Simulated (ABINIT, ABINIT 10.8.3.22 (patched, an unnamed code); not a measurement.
# Quasiparticle gap of NaF (Villiaumite) in ABINIT

Aim: the G0W0 gap of NaF (Villiaumite) on PBEsol, step by step.

Main program and level: ABINIT 10.8.3.22 (patched build); PBEsol and many-body steps on it, plane waves.

**1. Set-up**

It takes space group Fm-3m (No. 225, cubic). Conventional cell: a = 4.640 Å, b = 4.640 Å, c = 4.640 Å, α = 90.00°, β = 90.00°, γ = 90.00°. Na has 6 F at 2.32 Å nearest. Nearest to F lie 6 Na at 2.32 Å. Farther neighbours and most contacts between anions are not listed.

Coordinates:

```cif
data_structure
_symmetry_space_group_name_H-M 'Fm-3m'
_symmetry_Int_Tables_number 225
_cell_length_a 4.6400
_cell_length_b 4.6400
_cell_length_c 4.6400
_cell_angle_alpha 90.000
_cell_angle_beta 90.000
_cell_angle_gamma 90.000
_cell_volume 99.90
loop_
_atom_site_label
_atom_site_type_symbol
_atom_site_symmetry_multiplicity
_atom_site_Wyckoff_symbol
_atom_site_fract_x
_atom_site_fract_y
_atom_site_fract_z
_atom_site_occupancy
Na1 Na 4 a 0.00000 0.00000 0.00000 1
F1 F 4 b 0.50000 0.00000 0.00000 1
```

The cell and positions come from the Crystallography Open Database and are kept as given unless a step says otherwise.

**2. Ground state**

This step: ABINIT 10.8.3.22 (patched build); DFT, PBEsol, plane waves, norm-conserving pseudopotentials.

The ground-state density comes first.

Contents of run.abi:

```
acell 3*1.0 Angstrom
rprim 
  -0.000000000000 2.320000000000 2.320000000000
  2.320000000000 -0.000000000000 2.320000000000
  2.320000000000 2.320000000000 -0.000000000000
ntypat 2
znucl 11 9
natom 2
typat 1 2
xred 
  0.000000000000 0.000000000000 0.000000000000
  0.500000000000 0.500000000000 0.500000000000
pp_dirpath "pseudos"
pseudos "Na.upf, F.upf"
ecut 38
ngkpt 8 8 8
nshiftk 1
shiftk 0 0 0
kptopt 1
chksymbreak 0
nband 13
occopt 1
tolvrs 1e-10
nstep 60
prtwf 0
optforces 0
optstress 0
indata_prefix "in"
outdata_prefix "out"
tmpdata_prefix "tmp"
```

Command:

```
$ abinit run.abi > log
```

Numbers of over 12 decimals in the logs are rounded to 6 here.

Output:

```text
.Version 10.8.3.22 of ABINIT. v10.8.2 released Aug 2026.

 Symmetries : space group Fm -3 m (#225); Bravais cF (face-center cubic)
================================================================================
 Values of the parameters that define the memory need of the present run
     intxc =       0    ionmov =       0      iscf =       7    lmnmax =       5
     lnmax =       5     mgfft =      36  mpssoang =       3    mqgrid =    3001
     natom =       2  nloc_mem =       1    nspden =       1   nspinor =       1
    nsppol =       1      nsym =      48    n1xccc =    2501    ntypat =       2
    occopt =       1   xclevel =       2
-    mband =          13        mffmem =           1         mkmem =          29
       mpw =        1902          nfft =       46656          nkpt =          29
================================================================================
  Rough estimation (10% accuracy) of disk space for files :
================================================================================

--------------------------------------------------------------------------------
------------- Echo of variables that govern the present computation ------------
--------------------------------------------------------------------------------
 -outvars: echo values of preprocessed input variables --------
            acell      1.8897261259E+00  1.8897261259E+00  1.8897261259E+00 Bohr

      chksymbreak           0
             ecut      3.80000000E+01 Hartree
-          fftalg         112

              ixc     -116133
              kpt      0.00000000E+00  0.00000000E+00  0.00000000E+00
                       1.25000000E-01  0.00000000E+00  0.00000000E+00
                       2.50000000E-01  0.00000000E+00  0.00000000E+00
                       3.75000000E-01  0.00000000E+00  0.00000000E+00
                       5.00000000E-01  0.00000000E+00  0.00000000E+00
                       1.25000000E-01  1.25000000E-01  0.00000000E+00
                       2.50000000E-01  1.25000000E-01  0.00000000E+00
                       3.75000000E-01  1.25000000E-01  0.00000000E+00
                       5.00000000E-01  1.25000000E-01  0.00000000E+00
   [... 18 further rows ...]
                      -3.75000000E-01  5.00000000E-01  1.25000000E-01
                      -2.50000000E-01  5.00000000E-01  2.50000000E-01
         kptrlatt        8    0    0      0    8    0      0    0    8
          kptrlen      4.96011604E+01
P           mkmem          29
            natom           2
            nband          13
            ngfft          36      36      36
             nkpt          29
            nstep          60
             nsym          48
           ntypat           2
              occ      2.000000  2.000000  2.000000  2.000000  2.000000  2.000000
                       2.000000  2.000000  0.000000  0.000000  0.000000  0.000000
                       0.000000
        optforces           0
        optstress           0
            prtwf           0
            rprim     -0.0000000000E+00  2.3200000000E+00  2.3200000000E+00
[...]
spgroup         225

           tolvrs      1.00000000E-10

             xred      0.0000000000E+00  0.0000000000E+00  0.0000000000E+00
[...]
znucl       11.00000    9.00000

================================================================================

 chkinp: Checking input parameters for consistency.

================================================================================
== DATASET  1 ==================================================================
-   mpi_nproc: 1, omp_nthreads: -1 (-1 if OMP is not activated)

--- !DatasetInfo
iteration_state: {dtset: 1, }
dimensions: {natom: 2, nkpt: 29, mband: 13, nsppol: 1, nspinor: 1, nspden: 1, mpw: 1902, }
cutoff_energies: {ecut:  38.0, pawecutdg:  -1.0, }
electrons: {nelect:   1.60000000E+01, charge:   0.00000000E+00, occopt:   1.00000000E+00, tsmear:   1.00000000E-02, }

 Real(R)+Recip(G) space primitive vectors, cartesian coordinates (Bohr,Bohr^-1):
 R(1)=  0.0000000  4.3841646  4.3841646  G(1)= -0.1140468  0.1140468  0.1140468
 R(2)=  4.3841646  0.0000000  4.3841646  G(2)=  0.1140468 -0.1140468  0.1140468
 R(3)=  4.3841646  4.3841646  0.0000000  G(3)=  0.1140468  0.1140468 -0.1140468
 Unit cell volume ucvol=  1.6853517E+02 bohr^3
 Angles (23,13,12)=  6.00000000E+01  6.00000000E+01  6.00000000E+01 degrees

 getcut: wavevector=  0.0000  0.0000  0.0000  ngfft=  36  36  36
         ecut(hartree)=     38.000   => boxcut(ratio)=   2.09240

--- Pseudopotential description ------------------------------------------------
- Na Generated using ONCVPSP code by D. R. Hamann
- 11.00000   9.00000  180301                  znucl, zion, pspdat
12 -116133 1 -1 2016                          pspcod,pspxc,lmax,lloc,mmax
     nproj     2     2     0
  pspatm : epsatm=    9.32918808
         --- l  ekb(1:nproj) -->
[...]
pspatm: atomic psp has been read  and splines computed

- F Generated using ONCVPSP code by D. R. Hamann
-  9.00000   7.00000  180301                  znucl, zion, pspdat
12 -116133 2 -1 832                           pspcod,pspxc,lmax,lloc,mmax
     nproj     2     2     1
  pspatm : epsatm=    4.89824381
         --- l  ekb(1:nproj) -->
[...]
1   -3.978753   -1.295852
             2   -2.394754
 pspatm: atomic psp has been read  and splines computed

   2.27638910E+02                                ecore*ucvol(ha*bohr**3)
--------------------------------------------------------------------------------

_setup2: Arith. and geom. avg. npw (full set) are    1885.064    1885.048

================================================================================

--- !BeginCycle
iteration_state: {dtset: 1, }
solver: {iscf: 7, nstep: 60, nline: 4, wfoptalg: 0, }
tolerances: {tolvrs: 1.00E-10, }

     iter   Etot(hartree)      deltaE(h)  residm     vres2
 ETOT  1  -70.235117210753    -7.024E+01 7.980E-02 2.343E+02
 ETOT  2  -70.249083694559    -1.397E-02 3.399E-03 1.841E+02
 ETOT  3  -70.302400346445    -5.332E-02 2.296E-03 7.804E+00
 ETOT  4  -70.304255055335    -1.855E-03 1.831E-04 9.998E-03
 ETOT  5  -70.304256187106    -1.132E-06 1.502E-05 6.724E-04
 ETOT  6  -70.304256323544    -1.364E-07 7.637E-05 1.308E-05
 ETOT  7  -70.304256324983    -1.439E-09 6.827E-06 1.673E-06
 ETOT  8  -70.304256325347    -3.640E-10 2.259E-05 3.919E-08
 ETOT  9  -70.304256325353    -6.040E-12 2.245E-06 9.064E-10
 ETOT 10  -70.304256325352     9.379E-13 6.528E-06 1.089E-11

 At SCF step   10       vres2   =  1.09E-11 < tolvrs=  1.00E-10 =>converged.

--- !ResultsGS
iteration_state: {dtset: 1, }
comment   : Summary of ground state results
lattice_vectors:
- [ -0.0000000,   4.3841646,   4.3841646, ]
- [  4.3841646,  -0.0000000,   4.3841646, ]
- [  4.3841646,   4.3841646,  -0.0000000, ]
lattice_lengths: [   6.20015,    6.20015,    6.20015, ]
lattice_angles: [ 60.000,  60.000,  60.000, ] # degrees, (23, 13, 12)
lattice_volume:   1.6853517E+02
convergence: {deltae:  9.379E-13, res2:  1.089E-11, residm:  6.528E-06, diffor:  0.000E+00, }
etotal    :  -7.03042563E+01
entropy   :   0.00000000E+00
fermie    :  -5.45562277E-02
cartesian_stress_tensor: null
pressure_GPa: null
xred      :
- [  0.0000E+00,   0.0000E+00,   0.0000E+00, Na]
- [  5.0000E-01,   5.0000E-01,   5.0000E-01,  F]
cartesian_forces: null
force_length_stats: {min: null, max: null, mean: null, }

 Integrated electronic density in atomic spheres:
 ------------------------------------------------
 Atom  Sphere_radius  Integrated_density
    1        2.00000          7.96219400
    2        2.00000          7.02568593
================================================================================

 ----iterations are completed or convergence reached----

 Mean square residual over all n,k,spin=   17.323E-09; max=  65.277E-07
 reduced coordinates (array xred) for    2 atoms
       0.000000000000      0.000000000000      0.000000000000
       0.500000000000      0.500000000000      0.500000000000
 rms dE/dt=  0.0000E+00; max dE/dt=  0.0000E+00; dE/dt below (all hartree)
    1       0.000000000000      0.000000000000      0.000000000000
    2       0.000000000000      0.000000000000      0.000000000000

 cartesian coordinates (angstrom) at end:
    1      0.000000     0.000000     0.000000
    2      2.320000     2.320000     2.320000
 length scales=  1.889726125908  1.889726125908  1.889726125908 bohr
              =  1.000000000000  1.000000000000  1.000000000000 angstroms
 prteigrs : about to open file out_EIG
 Fermi (or HOMO) energy (hartree) =  -0.05456   Average Vxc (hartree)=  -0.34178
 Eigenvalues (hartree) for nkpt=  29  k points:
 kpt#   1, nband= 13, wtk=  0.00195, kpt=  0.0000  0.0000  0.0000 (reduced coord)
  -1.77369   -0.75210   -0.74655   -0.74655   -0.74655   -0.05456   -0.05456   -0.05456
   0.17257    0.64004    0.64004    0.64004    0.73704
 prteigrs : prtvol=0 or 1, do not print more k-points.

--- !EnergyTerms
iteration_state     : {dtset: 1, }
comment             : Components of total free energy in Hartree
kinetic             :  4.40222607282847E+01
hartree             :  2.26544315819411E+01
xc                  : -1.22430832748208E+01
Ewald energy        : -4.18174542933785E+01
psp_core            :  1.35069081150960E+00
local_psp           : -6.67949880356657E+01
non_local_psp       : -1.74761138432225E+01
total_energy        : -7.03042563253522E+01
total_energy_eV     : -1.91307627360561E+03
band_energy         : -9.99275141363915E+00

== END DATASET(S) ==============================================================
================================================================================

 -outvars: echo values of variables after computation  --------
           etotal     -7.0304256325E+01
            nband          13
             nkpt          29
          spgroup         225
 [... the other variables as echoed above ...]

 Calculation completed.
```

Elapsed: 34 s, on 1 MPI rank of Arm Neoverse N1, shared host; peak memory 0.07 GiB.

Numbers from this step:

| Property | Result |
| --- | --- |
| total energy | -1913.0763 eV |
| gap | 6.181 eV |
| k of the valence top | 0, 0, 0 |
| k of the conduction bottom | 0, 0, 0 |
| least direct gap | 6.181 eV |

The gap is direct, at Γ.

(Part 1 of 3 ends here.)

[Paths, hosts, dates, memory and timing lines, banners, echoed tables and standing remarks are left out of the program output.]

[Logs are printed without paths, hosts, clocks, repeated set-up lines and the standing remarks that a program may print on its own settings, such as how far it seeks lower states.]

[Runs of the session that timed out or met a known fault of the program may be left out.]

[Hosts, paths, dates, database ids (printed as entryN), source tags and the programs' standing remarks are cut or masked in the printed files.]

[G0W0 gaps are taken among the corrected bands and points alone; a level outside them can change the order at an edge.]

[Where the unnamed code stands beside ABINIT at settings called matched, ABINIT's density can come from a denser mesh and the files from another edition; pairs whose starting gaps differed by over 0.03 eV were left out, so agreement reads better than it is.]
